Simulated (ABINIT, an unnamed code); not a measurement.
# CsCdF3 (Pm-3m): G0W0 on several meshes in ABINIT

Wanted: mesh dependence and cost of G0W0 for CsCdF3 (Pm-3m).

Program: ABINIT 10.8.3. Level of theory: LDA and many-body steps on it, plane waves. Results are calculated unless marked as measured.

This is a report of a sequence of runs, with most program output left out.

## Step 1: Starting point

The structure is cubic, space group Pm-3m (No. 221). The conventional cell has a = 4.487 Å, b = 4.487 Å, c = 4.487 Å, α = 90.00°, β = 90.00°, γ = 90.00°. Cs has 12 F at 3.17 Å nearest. Nearest to Cd lie 6 F at 2.24 Å. Nearest to F lie 2 Cd at 2.24 Å and 4 Cs at 3.17 Å. Farther neighbours and most contacts between anions are not listed.

The cell and positions are those that the Materials Project relaxed with its own functionals (PBE, PBE+U or r2SCAN), kept fixed. Spin-orbit coupling is left out unless a step names it.

## Step 2: Empty states on the mesh, 2×2×2 mesh, 187 bands

This step: ABINIT 10.8.3; DFT, LDA, plane waves, norm-conserving pseudopotentials.

The sums over transitions need many empty states on a uniform mesh; this step solves for them.

Contents of run.abi:

```
acell 3*1.0 Angstrom
rprim 
  4.486810680000 0.000000000000 0.000000000000
  0.000000000000 4.486810680000 0.000000000000
  0.000000000000 0.000000000000 4.486810680000
ntypat 3
znucl 55 48 9
natom 5
typat 1 2 3 3 3
xred 
  0.000000000000 0.000000000000 0.000000000000
  0.500000000000 0.500000000000 0.500000000000
  0.000000000000 0.500000000000 0.500000000000
  0.500000000000 0.000000000000 0.500000000000
  0.500000000000 0.500000000000 0.000000000000
pp_dirpath "pseudos"
pseudos "Cs.upf, Cd.upf, F.upf"
ecut 47
ngkpt 2 2 2
nshiftk 1
shiftk 0 0 0
kptopt 1
chksymbreak 0
iscf -2
irdden 1
istwfk *1
nband 187
nbdbuf 16
tolwfr 1e-09
nstep 60
prtvol 0
indata_prefix "in"
outdata_prefix "out"
tmpdata_prefix "tmp"
```

Run with:

```bash
> OMP_NUM_THREADS=1 mpirun -n 4 abinit run.abi > log
```

Elapsed: 91 s, on 4 MPI ranks of Arm Neoverse V2, shared host; peak memory 0.5 GiB.

Numbers from this step:

```yaml
gap: 3.083 eV
k_of_the_valence_top: 0.5, 0.5, 0.5
k_of_the_conduction_bottom: 0, 0, 0
least_direct_gap: 4.172 eV
k_points_computed: 4
lowest_point_of_the_top_converged_band_above_the_valence_top: 73.0601 eV
```

On this mesh the gap is 3.083 eV.

The density comes from a self-consistent run that is not shown.

## Step 3: Screening, 2×2×2 mesh, 84 bands, screening to 114.3 eV

The RPA dielectric matrix is built and inverted for each q.

This step: RPA screening on LDA, plane waves, norm-conserving pseudopotentials.

run.abi, as its differences from that of step 2:

```diff
@@ -23,10 +23,11 @@
 chksymbreak 0
-iscf -2
-irdden 1
 istwfk *1
-nband 187
-nbdbuf 16
-tolwfr 1e-09
-nstep 60
-prtvol 0
+occopt 1
+irdwfk 1
+optdriver 3
+nband 84
+ecuteps 4.2
+inclvkb 2
+awtr 1
+symchi 1
 indata_prefix "in"
```

It took 18 s on 4 MPI ranks; peak memory 1.3 GiB.

This step gave:

- ε∞ with local fields, on this mesh, along the program's q direction: 2.704
- the same without local fields: 2.925
- plasma frequency: 27.63 eV
- plane waves in the screening matrix: 251

Local fields lower ε∞ by 8 %. On a Γ-centred mesh this coarse the value itself is usually too large, while a short band sum pulls it down.

## Step 4: 2×2×2

The self-energy is evaluated for the states that the input lists, and the levels follow from it, in one-shot runs by the linearised quasiparticle equation.

This step: G0W0 on LDA, plane waves, norm-conserving pseudopotentials.

run.abi, as its differences from that of step 3:

```diff
@@ -26,8 +26,17 @@
 irdwfk 1
-optdriver 3
+optdriver 4
 nband 84
+gwcalctyp 0
+ecutsigx 47
+symsigma 1
+nkptgw 2
+kptgw 
+  0.5000000000 0.5000000000 0.5000000000
+  0.0000000000 0.0000000000 0.0000000000
+bdgw 
+  24 28
+  23 28
 ecuteps 4.2
-inclvkb 2
-awtr 1
-symchi 1
+irdscr 1
+ppmodel 1
 indata_prefix "in"
```

Wall time 6.6 s (4 MPI ranks); peak memory 1 GiB; 26 s of CPU time.

This step gave:

| Item | Value |
| --- | --- |
| G0W0 gap on the points computed | 6.335 eV |
| starting gap on the mesh | 3.083 eV |
| k of the valence top | 0.5, 0.5, 0.5 |
| k of the conduction bottom | 0, 0, 0 |
| Z at the valence top | 0.801 |
| Z at the conduction bottom | 0.865 |
| least direct G0W0 gap on the computed points | 7.631 eV |

The gap on the mesh goes from 3.08 eV to 6.33 eV, a correction of +3.25 eV.

## Step 5: Empty states on the mesh, 4×4×4 mesh, 92 bands

This step: DFT, LDA, plane waves, norm-conserving pseudopotentials.

run.abi, as its differences from that of step 4:

```diff
@@ -18,3 +18,3 @@
 ecut 47
-ngkpt 2 2 2
+ngkpt 4 4 4
 nshiftk 1
@@ -23,20 +23,10 @@
 chksymbreak 0
+iscf -2
+irdden 1
 istwfk *1
-occopt 1
-irdwfk 1
-optdriver 4
-nband 84
-gwcalctyp 0
-ecutsigx 47
-symsigma 1
-nkptgw 2
-kptgw 
-  0.5000000000 0.5000000000 0.5000000000
-  0.0000000000 0.0000000000 0.0000000000
-bdgw 
-  24 28
-  23 28
-ecuteps 4.2
-irdscr 1
-ppmodel 1
+nband 92
+nbdbuf 8
+tolwfr 1e-09
+nstep 60
+prtvol 0
 indata_prefix "in"
```

Run time: 1.7 min. Hardware: 4 MPI ranks; peak memory 0.47 GiB.

Numbers from this step:

```yaml
gap: 3.083 eV
k_of_the_valence_top: 0.5, 0.5, 0.5
k_of_the_conduction_bottom: 0, 0, 0
least_direct_gap: 4.172 eV
k_points_computed: 10
lowest_point_of_the_top_converged_band_above_the_valence_top: 37.97 eV
```

On this mesh the gap is 3.083 eV.

## Step 6: Screening, 4×4×4 mesh, 84 bands, screening to 114.3 eV

This step: RPA screening on LDA, plane waves, norm-conserving pseudopotentials.

run.abi, as its differences from that of step 5:

```diff
@@ -23,10 +23,11 @@
 chksymbreak 0
-iscf -2
-irdden 1
 istwfk *1
-nband 92
-nbdbuf 8
-tolwfr 1e-09
-nstep 60
-prtvol 0
+occopt 1
+irdwfk 1
+optdriver 3
+nband 84
+ecuteps 4.2
+inclvkb 2
+awtr 1
+symchi 1
 indata_prefix "in"
```

Elapsed: 98 s, on 4 MPI ranks; peak memory 2.1 GiB; 6.5 min of CPU time.

This step gave:

```yaml
eps_infinity_with_local_fields_on_this_mesh_along_the_program_s_q_direction: 2.613
the_same_without_local_fields: 2.833
plasma_frequency: 27.63 eV
plane_waves_in_the_screening_matrix: 251
```

## Step 7: 4×4×4

This step: G0W0 on LDA, plane waves, norm-conserving pseudopotentials.

run.abi, as its differences from that of step 6:

```diff
@@ -26,8 +26,17 @@
 irdwfk 1
-optdriver 3
+optdriver 4
 nband 84
+gwcalctyp 0
+ecutsigx 47
+symsigma 1
+nkptgw 2
+kptgw 
+  0.5000000000 0.5000000000 0.5000000000
+  0.0000000000 0.0000000000 0.0000000000
+bdgw 
+  24 28
+  23 28
 ecuteps 4.2
-inclvkb 2
-awtr 1
-symchi 1
+irdscr 1
+ppmodel 1
 indata_prefix "in"
```

It took 12 s on 4 MPI ranks; peak memory 1.5 GiB.

Numbers from this step:

```yaml
g0w0_gap_on_the_points_computed: 6.431 eV
starting_gap_on_the_mesh: 3.083 eV
k_of_the_valence_top: 0.5, 0.5, 0.5
k_of_the_conduction_bottom: 0, 0, 0
z_at_the_valence_top: 0.8
z_at_the_conduction_bottom: 0.866
least_direct_g0w0_gap_on_the_computed_points: 7.703 eV
```

Against G0W0 in ABINIT (2×2×2 mesh, 84 bands, screening to 114.3 eV, Godby-Needs plasmon pole), the gap moves by +0.096 eV.

## Step 8: The runs together

Times are wall times on 4 MPI ranks of Arm Neoverse V2, shared host, good to a factor of about two. A run's time includes the screening step that it read.

| run | mesh | bands | screening cutoff (eV) | DFT gap (eV) | gap on the mesh (eV) | direct (eV) | ε∞ used | time |
| --- | --- | --- | --- | --- | --- | --- | --- | --- |
| 2×2×2 | 2×2×2 | 84 | 114.3 | 3.083 | 6.335 | 7.631 | 2.70 | 24 s |
| 4×4×4 | 4×4×4 | 84 | 114.3 | 3.083 | 6.431 | 7.703 | 2.61 | 1.8 min |

## Step 9: What came out

```yaml
2x2x2: 6.335 eV
4x4x4: 6.431 eV
known_limits: not at the basis limit; d shell near the gap, gap tends to lie low; no spin-orbit coupling; coarse k mesh
```

**Reading.** 4×4×4: +0.096 eV against 2×2×2. Bands and cutoff are finite, so the gap is not at the basis limit. The miss can reach some tenths of an eV and take either sign; the mesh is an error of its own. In the G0W0 runs levels were corrected at 2 k points alone, so a gap called «on the mesh» is the least over those, and an edge elsewhere would be missed. The 2×2×2 mesh is coarse for this cell, which bears on the long-range parts of exchange and screening. This is the ideal cubic cell; many perovskites, halides above all, are cubic only on average, and local tilts or off-centring can widen the gap. A d shell, filled or nearly so, lies near the gap. One-shot GW converges very slowly in bands there, not always from below, and on a semilocal start the gap tends to come out low; starts rich in exact exchange can overshoot instead. The many-body steps are scalar-relativistic: spin-orbit coupling is not in them.

[Paths, hosts, dates, memory and timing lines, banners, echoed tables and standing remarks are left out of the program output.]

[Logs are printed without paths, hosts, clocks, repeated set-up lines and the standing remarks that a program may print on its own settings, such as how far it seeks lower states.]

[Runs of the session that timed out or met a known fault of the program may be left out.]

[Hosts, paths, dates, database ids (printed as entryN), source tags and the programs' standing remarks are cut or masked in the printed files.]

[G0W0 gaps are taken among the corrected bands and points alone; a level outside them can change the order at an edge.]

[Where the unnamed code stands beside ABINIT at settings called matched, ABINIT's density can come from a denser mesh and the files from another edition; pairs whose starting gaps differed by over 0.03 eV were left out, so agreement reads better than it is.]
